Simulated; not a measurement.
## From HSE06 to G0W0: Sb2Ru (Pnnm)

How far does one-shot GW move the HSE06 gap of Sb2Ru (Pnnm)?

Method: HSE06, then G0W0 on it, plane waves, PAW, in the unnamed code.

**What was measured.**

- Gap 0.29 eV: transport gap from activated resistivity above 250 K, current along c; electrical resistivity, Arrhenius fit; bulk crystal (single crystal grown by self-flux) (“Huge Thermoelectric Power Factor: FeSb2 versus FeAs2 and RuSb2”, 2009, arxiv:0910.0784).

## (1) Set-up

Symmetry: Pnnm, No. 58, orthorhombic system. The conventional cell has a = 5.951 Å, b = 6.674 Å, c = 3.179 Å, α = 90.00°, β = 90.00°, γ = 90.00°. Nearest to Sb lie 3 Ru at 2.63 to 2.65 Å and 1 Sb at 2.86 Å. Nearest to Ru lie 6 Sb at 2.63 to 2.65 Å. Farther neighbours are not listed.

As a file:

```cif
data_structure
_symmetry_space_group_name_H-M 'P 1'
_symmetry_Int_Tables_number 1
_cell_length_a 5.9514
_cell_length_b 6.6743
_cell_length_c 3.1790
_cell_angle_alpha 90.000
_cell_angle_beta 90.000
_cell_angle_gamma 90.000
_cell_volume 126.27
loop_
_atom_site_label
_atom_site_type_symbol
_atom_site_fract_x
_atom_site_fract_y
_atom_site_fract_z
_atom_site_occupancy
Sb1 Sb 0.18120 0.35900 0.00000 1
Sb2 Sb 0.81880 0.64100 0.00000 1
Sb3 Sb 0.68120 0.14100 0.50000 1
Sb4 Sb 0.31880 0.85900 0.50000 1
Ru5 Ru 0.00000 0.00000 0.00000 1
Ru6 Ru 0.50000 0.50000 0.50000 1
```

The cell and positions come from the Crystallography Open Database and are kept as given unless a step says otherwise. Spin-orbit coupling is left out unless a step names it.

The logs state that the PAW files were generated under PBE.

## (2) The starting point: HSE06

HSE06 mixes in a quarter of exact exchange at short range.

This step: DFT, HSE06, plane waves, PAW; PAW set soft_1.

input.yaml

```yaml
crystal:
  lattice:
    - [5.9514, 0.0, 0.0]
    - [0.0, 6.6743, 0.0]
    - [0.0, 0.0, 3.179]
  atoms:
    - { symbol: Sb, position: [0.1812, 0.359, 0.0] }
    - { symbol: Sb, position: [0.8188, 0.641, 0.0] }
    - { symbol: Sb, position: [0.6812, 0.141, 0.5] }
    - { symbol: Sb, position: [0.3188, 0.859, 0.5] }
    - { symbol: Ru, position: [0.0, 0.0, 0.0] }
    - { symbol: Ru, position: [0.5, 0.5, 0.5] }
kpoints:
  mp_grid: { grid: [4, 2, 4] }
  band_path:
    path:
      - [0.0, 0.0, 0.0]
      - [0.5, 0.0, 0.0]
      - [0.5, 0.5, 0.0]
      - [0.0, 0.5, 0.0]
      - [0.0, 0.0, 0.5]
      - [0.5, 0.0, 0.5]
      - [0.5, 0.5, 0.5]
      - [0.0, 0.5, 0.5]
      - [0.0, 0.0, 0.3]
      - [0.0, 0.25, 0.25]
    npoints: 1
hamiltonian:
  xc: hse06
  pseudopotentials: { kind: paw, paw: { folder: soft_1 } }
scf:
  occupations: { method: fixed }
  n_extra_bands: 6
output:
  eigenvalues: true
```

Started as:

```bash
> dft run input.yaml --threads 4 --pin off --max-ram 138240MiB --backend cuda --events-out ev --progress --plain --runs-dir out --devices 1 --max-vram 26GiB
```

Numbers of over 12 decimals in the logs are rounded to 6 here.

The program printed:

```text
scf.n_extra_bands = 6 over 46 filled bands (N_el = 92.0): the run solves 52 bands
GPUs: using 1 of 1 available (devices: 1).
Engine: dft, x86_64-unknown-linux-gnu
Pseudopotentials: kind: paw
Pseudopotential: Sb, paw, valence charge 15, recommended cutoff 420 eV (normal), soft_1/Sb.paw
Pseudopotential: Ru, paw, valence charge 16, recommended cutoff 420 eV (normal), soft_1/Ru.paw
Functional definition: HSE06
  parameter a = 0.25
  parameter omega = 0.11/bohr
  exchange = pbe_x - a*pbe_x_sr(omega) + a*exact_x_sr(omega)
  correlation = pbe_c
davidson cushion auto → on  (no smearing: the cushion is to keep the highest requested band from converging to the state above it; pin scf.eigensolver.cushion to override)
device memory: the entry about to start is reckoned to put 2.7 GiB on a device that reports 57.2 GiB free (of which the cap on the GPU budget leaves the run 26.0 GiB)
GPU FFT provider: cuFFT
GPU libraries: cuBLAS 13.8.2, cuFFT 12.4.0, cuSOLVER 12.3.4
Crystal: 6 atoms, lattice volume = 126.274 Å³
Basis set: ecut = 420 eV, 2471 PW (Γ)
Bands: 52, of which v1, the nominal top of the filled ones, is band 46 counted from 1 (45 counted from 0)
Symmetry: 8 space group operations
Space group: Pnnm (ITA 58), of the structure as read, at distance tolerance 5.0e-5 Å
k-points: 18 of 32
Non-local potential: Sb, projectors of the file, l = 0: 2, l = 1: 2, l = 2: 2, l = 3: 1
Non-local potential: Ru, projectors of the file, l = 0: 3, l = 1: 2, l = 2: 2, l = 3: 1
PAW form: soft (Blöchl's): semilocal exchange-correlation on the pseudo side does not see the compensation charge
PAW frozen core: Sb, regenerated for the run's functional, and the local potential with it (the file was generated under x = pbe(κ = 0.804, μ = 0.219515), c = pbe(β = 0.066725))
PAW frozen core: Ru, regenerated for the run's functional, and the local potential with it (the file was generated under x = pbe(κ = 0.804, μ = 0.219515), c = pbe(β = 0.066725))
PAW one-centre angular grid: Sb, 590 points (default); XC on 64 Gauss nodes
PAW one-centre angular grid: Ru, 590 points (default); XC on 64 Gauss nodes
Initial density: superposition of atomic densities (chi_scale 0.1, normalization cell, long waves kept (reshape's long-wave potential 0.00 eV rms))
Initial wavefunctions: pseudopotential atomic-orbital guess
GPU buffer pool allocated for 43200 grid points (all kernels)
GPU transforms: local potential and band sums: pruned to the plane-wave sphere, on 40×45×24
Functional: x = pbe(κ = 0.804, μ = 0.219515), c = pbe(β = 0.066725), warm-up for x = pbe(κ = 0.804, μ = 0.219515) + 0.25 (exact − pbe) at short range (hse, ω = 0.207870 Å⁻¹), c = pbe(β = 0.066725); HSE06 as pw.x's `hse` composes it (authors' and Libxc's form: `xc: wpbeh`)
SCF iter   1: F=—  HF=-37697.851516 eV  |F-HF|=—  |Δ(HF+E_count)|=         —  Δρ=6.68e-2  dr2=5.48e0  ethr=1.00e-1  ⟨swp⟩=4.1  Hψ=2662  notcnv=0
preconditioner: auto → none  [insulator: Δε(μ)=0.450 eV  Ē_g=19.552 eV  n_scr=38 (ndim 8)  ℏωp=28.8 eV  f_vac=0.000]
SCF iter   2: F=—  HF=-37699.379506 eV  |F-HF|=—  |Δ(HF+E_count)|=    1.53e0  Δρ=8.45e-2  dr2=1.87e1  ethr=5.96e-3  ⟨swp⟩=3.4  Hψ=2624  notcnv=0
SCF iter   3: F=—  HF=-37697.220007 eV  |F-HF|=—  |Δ(HF+E_count)|=    2.16e0  Δρ=3.25e-2  dr2=1.93e0  ethr=5.96e-3  ⟨swp⟩=3.0  Hψ=2381  notcnv=0
iter 4 solved again at ethr=1.24e-4 eV; its pass at ethr=2.10e-3 eV (dr2=1.14e-1 eV) is discarded
SCF iter   4: F=—  HF=-37696.955561 eV  |F-HF|=—  |Δ(HF+E_count)|=   2.64e-1  Δρ=9.60e-3  dr2=1.11e-1  ethr=1.24e-4  ⟨swp⟩=2.1  Hψ=4149  notcnv=0
SCF iter   5: F=—  HF=-37696.941003 eV  |F-HF|=—  |Δ(HF+E_count)|=   1.46e-2  Δρ=1.12e-3  dr2=4.99e-4  ethr=1.20e-4  ⟨swp⟩=3.0  Hψ=2226  notcnv=0
SCF iter   6: F=—  HF=-37696.941294 eV  |F-HF|=—  |Δ(HF+E_count)|=   2.91e-4  Δρ=3.32e-4  dr2=4.55e-5  ethr=5.43e-7  ⟨swp⟩=4.2  Hψ=3422  notcnv=0
SCF iter   7: F=—  HF=-37696.941291 eV  |F-HF|=—  |Δ(HF+E_count)|=   3.68e-6  Δρ=5.04e-5  dr2=2.55e-6  ethr=4.94e-8  ⟨swp⟩=3.0  Hψ=2569  notcnv=0
SCF iter   8: F=—  HF=-37696.941290 eV  |F-HF|=—  |Δ(HF+E_count)|=   3.85e-7  Δρ=1.24e-5  dr2=1.38e-7  ethr=2.77e-9  ⟨swp⟩=3.4  Hψ=2620  notcnv=0
SCF iter   9: F=-37696.941290 eV  HF=-37696.941290 eV  |F-HF|=2.40e-9  |Δ(HF+E_count)|=   1.29e-8  Δρ=2.92e-6  dr2=6.39e-9  ethr=1.50e-10  ⟨swp⟩=4.0  Hψ=2652  notcnv=0
SCF 1 converged in 9 iterations: F = -37696.941290 eV  dr2 = 6.39e-9
  greatest PAW one-centre occupation: 1.000 electrons in one spin orbital (limit 2), on the Ru atom at site 4 (counted from 0), in its partial waves of l = 0
device memory: the entry about to start is reckoned to put 3.4 GiB on a device that reports 57.1 GiB free (of which the cap on the GPU budget leaves the run 26.0 GiB)
GPU FFT provider: cuFFT
GPU libraries: cuBLAS 13.8.2, cuFFT 12.4.0, cuSOLVER 12.3.4
Initial density: handed on by an earlier stage of this run
Initial wavefunctions: those handed on with the density
GPU buffer pool allocated for 43200 grid points (all kernels)
GPU transforms: local potential and band sums: pruned to the plane-wave sphere, on 40×45×24
Functional: x = pbe(κ = 0.804, μ = 0.219515) + 0.25 (exact − pbe) at short range (hse, ω = 0.207870 Å⁻¹), c = pbe(β = 0.066725); HSE06 as pw.x's `hse` composes it (authors' and Libxc's form: `xc: wpbeh`)
Exchange kernel: α = 0.2500, screened, ω = 0.2079 Å⁻¹, Wigner–Seitz truncation, v(0) = 1016.2683 eV·Å³, q-mesh 4×2×4, nearest image of the exchange supercell L = 12.72 Å, pair-density grid 32×36×18, without the augmentation charges, whose exchange is taken in its separable form by FFT convolution over the k-point mesh (sized by the pseudopotential files, 40×45×24 at the most), smooth part of the exact exchange by density-matrix convolution in up to 2.86 GiB of GPU memory as planned if the GPU has room (build and FFT work areas not counted)
Frozen-core exchange: fock
[...]
preconditioner: auto → none  [insulator: Δε(μ)=0.379 eV  Ē_g=7.552 eV  n_scr=38 (ndim 8)  ℏωp=19.8 eV  f_vac=0.000]
[...]
SCF iter   5: F=—  HF=-37718.442080 eV  |F-HF|=—  |Δ(HF+E_count)|=   3.96e-2  Δρ=1.82e-3  dr2=1.40e-3  ethr=1.72e-7  ⟨swp⟩=5.0  Hψ=3976  notcnv=0
SCF iter   6: F=—  HF=-37718.441639 eV  |F-HF|=—  |Δ(HF+E_count)|=   4.42e-4  Δρ=3.13e-4  dr2=5.46e-4  ethr=1.72e-7  ⟨swp⟩=3.1  Hψ=2647  notcnv=0
SCF iter   7: F=—  HF=-37718.444184 eV  |F-HF|=—  |Δ(HF+E_count)|=   2.55e-3  Δρ=5.48e-4  dr2=1.32e-4  ethr=4.01e-8  ⟨swp⟩=4.6  Hψ=3434  notcnv=0
SCF iter   8: F=-37718.444148 eV  HF=-37718.444148 eV  |F-HF|=2.47e-7  |Δ(HF+E_count)|=   3.64e-5  Δρ=2.39e-5  dr2=4.82e-5  ethr=4.01e-8  ⟨swp⟩=3.0  Hψ=2350  notcnv=0
SCF 2 stopped early in 8 iterations: F = -37718.444148 eV  dr2 = 4.82e-5
  greatest PAW one-centre occupation: 1.000 electrons in one spin orbital (limit 2), on the Ru atom at site 5 (counted from 0), in its partial waves of l = 0
hybrid outer 1: dexx = +5.287e-2 eV, tail = 3.18e-4 eV
GPU FFT provider: cuFFT
GPU libraries: cuBLAS 13.8.2, cuFFT 12.4.0, cuSOLVER 12.3.4
GPU buffer pool allocated for 43200 grid points (all kernels)
GPU transforms: local potential and band sums: pruned to the plane-wave sphere, on 40×45×24
Exchange kernel: α = 0.2500, screened, ω = 0.2079 Å⁻¹, Wigner–Seitz truncation, v(0) = 1016.2683 eV·Å³, q-mesh 4×2×4, nearest image of the exchange supercell L = 12.72 Å, pair-density grid 32×36×18, without the augmentation charges, whose exchange is taken in its separable form by FFT convolution over the k-point mesh (sized by the pseudopotential files, 40×45×24 at the most), smooth part of the exact exchange by density-matrix convolution in up to 2.86 GiB of GPU memory as planned if the GPU has room (build and FFT work areas not counted)
Frozen-core exchange: fock
SCF iter   1: F=—  HF=-37718.444212 eV  |F-HF|=—  |Δ(HF+E_count)|=         —  Δρ=1.88e-4  dr2=1.72e-5  ethr=1.73e-6  ⟨swp⟩=3.0  Hψ=2192  notcnv=0
preconditioner: auto → none  [insulator: Δε(μ)=0.485 eV  Ē_g=7.568 eV  n_scr=38 (ndim 8)  ℏωp=19.8 eV  f_vac=0.000]
SCF iter   2: F=—  HF=-37718.444236 eV  |F-HF|=—  |Δ(HF+E_count)|=   2.42e-5  Δρ=7.35e-5  dr2=2.74e-6  ethr=1.24e-8  ⟨swp⟩=4.1  Hψ=2897  notcnv=0
iter 3 solved again at ethr=9.68e-11 eV; its pass at ethr=2.57e-9 eV (dr2=8.91e-8 eV) is discarded
SCF iter   3: F=—  HF=-37718.444235 eV  |F-HF|=—  |Δ(HF+E_count)|=   6.64e-7  Δρ=1.68e-5  dr2=4.05e-7  ethr=9.68e-11  ⟨swp⟩=3.3  Hψ=4573  notcnv=0
SCF iter   4: F=—  HF=-37718.444237 eV  |F-HF|=—  |Δ(HF+E_count)|=   1.56e-6  Δρ=1.54e-5  dr2=1.47e-7  ethr=9.49e-11  ⟨swp⟩=4.8  Hψ=3013  notcnv=0
SCF iter   5: F=-37718.444237 eV  HF=-37718.444237 eV  |F-HF|=8.73e-11  |Δ(HF+E_count)|=   3.37e-8  Δρ=5.32e-7  dr2=3.55e-8  ethr=9.49e-11  ⟨swp⟩=3.0  Hψ=2211  notcnv=0
SCF 3 converged in 5 iterations: F = -37718.444237 eV  dr2 = 3.55e-8
hybrid outer 2: dexx = +3.972e-5 eV, tail = 3.24e-7 eV, Δε = 6.69e-3 eV (about 2.72e-4 eV left of the loop's levels)
device memory: the entry about to start is reckoned to put 0.8 GiB on a device that reports 64.9 GiB free (of which the cap on the GPU budget leaves the run 26.0 GiB)
NSCF: frozen V_eff on 10 k-points
hybrid SCF converged: 2 outer / 13 inner (+9 warm-up), last move |dexx| = 3.97e-5 eV, tail = 3.24e-7 eV
Stability not checked: this state was not tested for a lower state beside it, because the functional holds exact exchange (a hybrid, or Hartree-Fock), whose exchange loop this test does not read (fock_operator; see scf.lower_state_search)
Free energy (F): -37718.444240 eV
Frozen-core exchange: fock
Harris-Foulkes:  -37718.444240 eV  (|F-HF|=8.73e-11)
Internal energy: -37718.444240 eV  (E = F + TS)
E sigma→0 (E₀):  -37718.444240 eV
Fermi energy:    14.434628 eV
--- Per-component energies (eV) ---
  E_band       = -925.186578
  E_kinetic    = 1580.249475
  E_local      = -8976.496941  (includes V_loc(G=0)·N_el)
  E_nonlocal   = 2384.276662
  E_hartree    = 3547.647939
  E_xc         = -593.579235
  E_vxc        = -635.956218  (∫ρ·V_xc dr)
  E_exx        = -273.992618  (= α·E_x^exact, valence–valence)
  E_paw        = -25080.231659  (= ΣΔE_a)
  E_vpaw       = -1824.572613  (= ΣTr[D̂ρ^β])
  E_aug_tail   = 0.001933  (compensation charges beyond the density's cutoff)
  E_ewald      = -10305.440306
  E_core_change = -0.879491  (= ΣΔE_core)
  E_smearing   = -0.000000  (= −TS)
  E_closure    = -0.000000  (closes the sum)
  Σ components = -37718.444240   (vs F -37718.444240, Δ=-7.28e-12)
--- Band table (eV; the first three rows and the last of 18) ---
  k-point 0: bands = [... 42 lower, 12.9552, 13.1363, 13.1650, 13.4473, 16.7438, 17.4687, 18.6350, 19.1710, ... 2 higher]
  k-point 1: bands = [... 42 lower, 12.5684, 13.2039, 13.2191, 13.3176, 14.9209, 16.0618, 16.7518, 17.3627, ... 2 higher]
  k-point 2: bands = [... 42 lower, 12.6986, 12.6986, 13.4295, 13.4295, 15.6102, 15.6102, 17.1320, 17.1320, ... 2 higher]
  k-point 17: bands = [... 42 lower, 12.3217, 12.3217, 14.4346, 14.4346, 15.7407, 15.7407, 17.4771, 17.4771, ... 2 higher]
```

Run time: 20 s. Hardware: 1 × NVIDIA H100 80GB HBM3 (shared by 3 runs) with 4 threads of AMD EPYC 7R13 (Zen 3), shared host; peak memory 1.5 GiB.

This step gave:

| Property | Result |
| --- | --- |
| gap | 0.4863 eV |
| valence top at | R |
| conduction bottom at | k = (0.000, 0.000, 0.250) |
| least direct gap | 0.9438 eV |
| exact-exchange fraction | 0.25 |

Over mesh and listed points the gap is 0.486 eV, from k = (0.500, 0.500, 0.500) to k = (0.000, 0.000, 0.250). The least direct gap found is 0.944 eV, at k = (0.000, 0.250, 0.250). The program's warnings for this run: metallic iterate; metallic semilocal start.

[end of part 1 of 3]

[Paths, hosts, dates, memory and timing lines, banners, echoed tables and standing remarks are left out of the program output.]

[Logs are printed without paths, hosts, clocks, repeated set-up lines and the standing remarks that a program may print on its own settings, such as how far it seeks lower states.]

[Runs of the session that timed out or met a known fault of the program may be left out.]

[Cells called generated may have been cut or substituted from an entry of the Crystallography Open Database or the Materials Project.]

[Hosts, paths, dates, database ids (printed as entryN), source tags and the programs' standing remarks are cut or masked in the printed files.]

[Where an RPA ε∞ is given, it is that of the G0W0 mesh and is not shown converged in it. Names of k-points follow the symmetry that the program found, which can be lower than the space group named. Band edges on a path are those of the sampled points; other points can move an edge, and change direct to indirect where valleys lie close.]

[Hybrid gaps are those of their k-mesh and are not shown converged in it.]
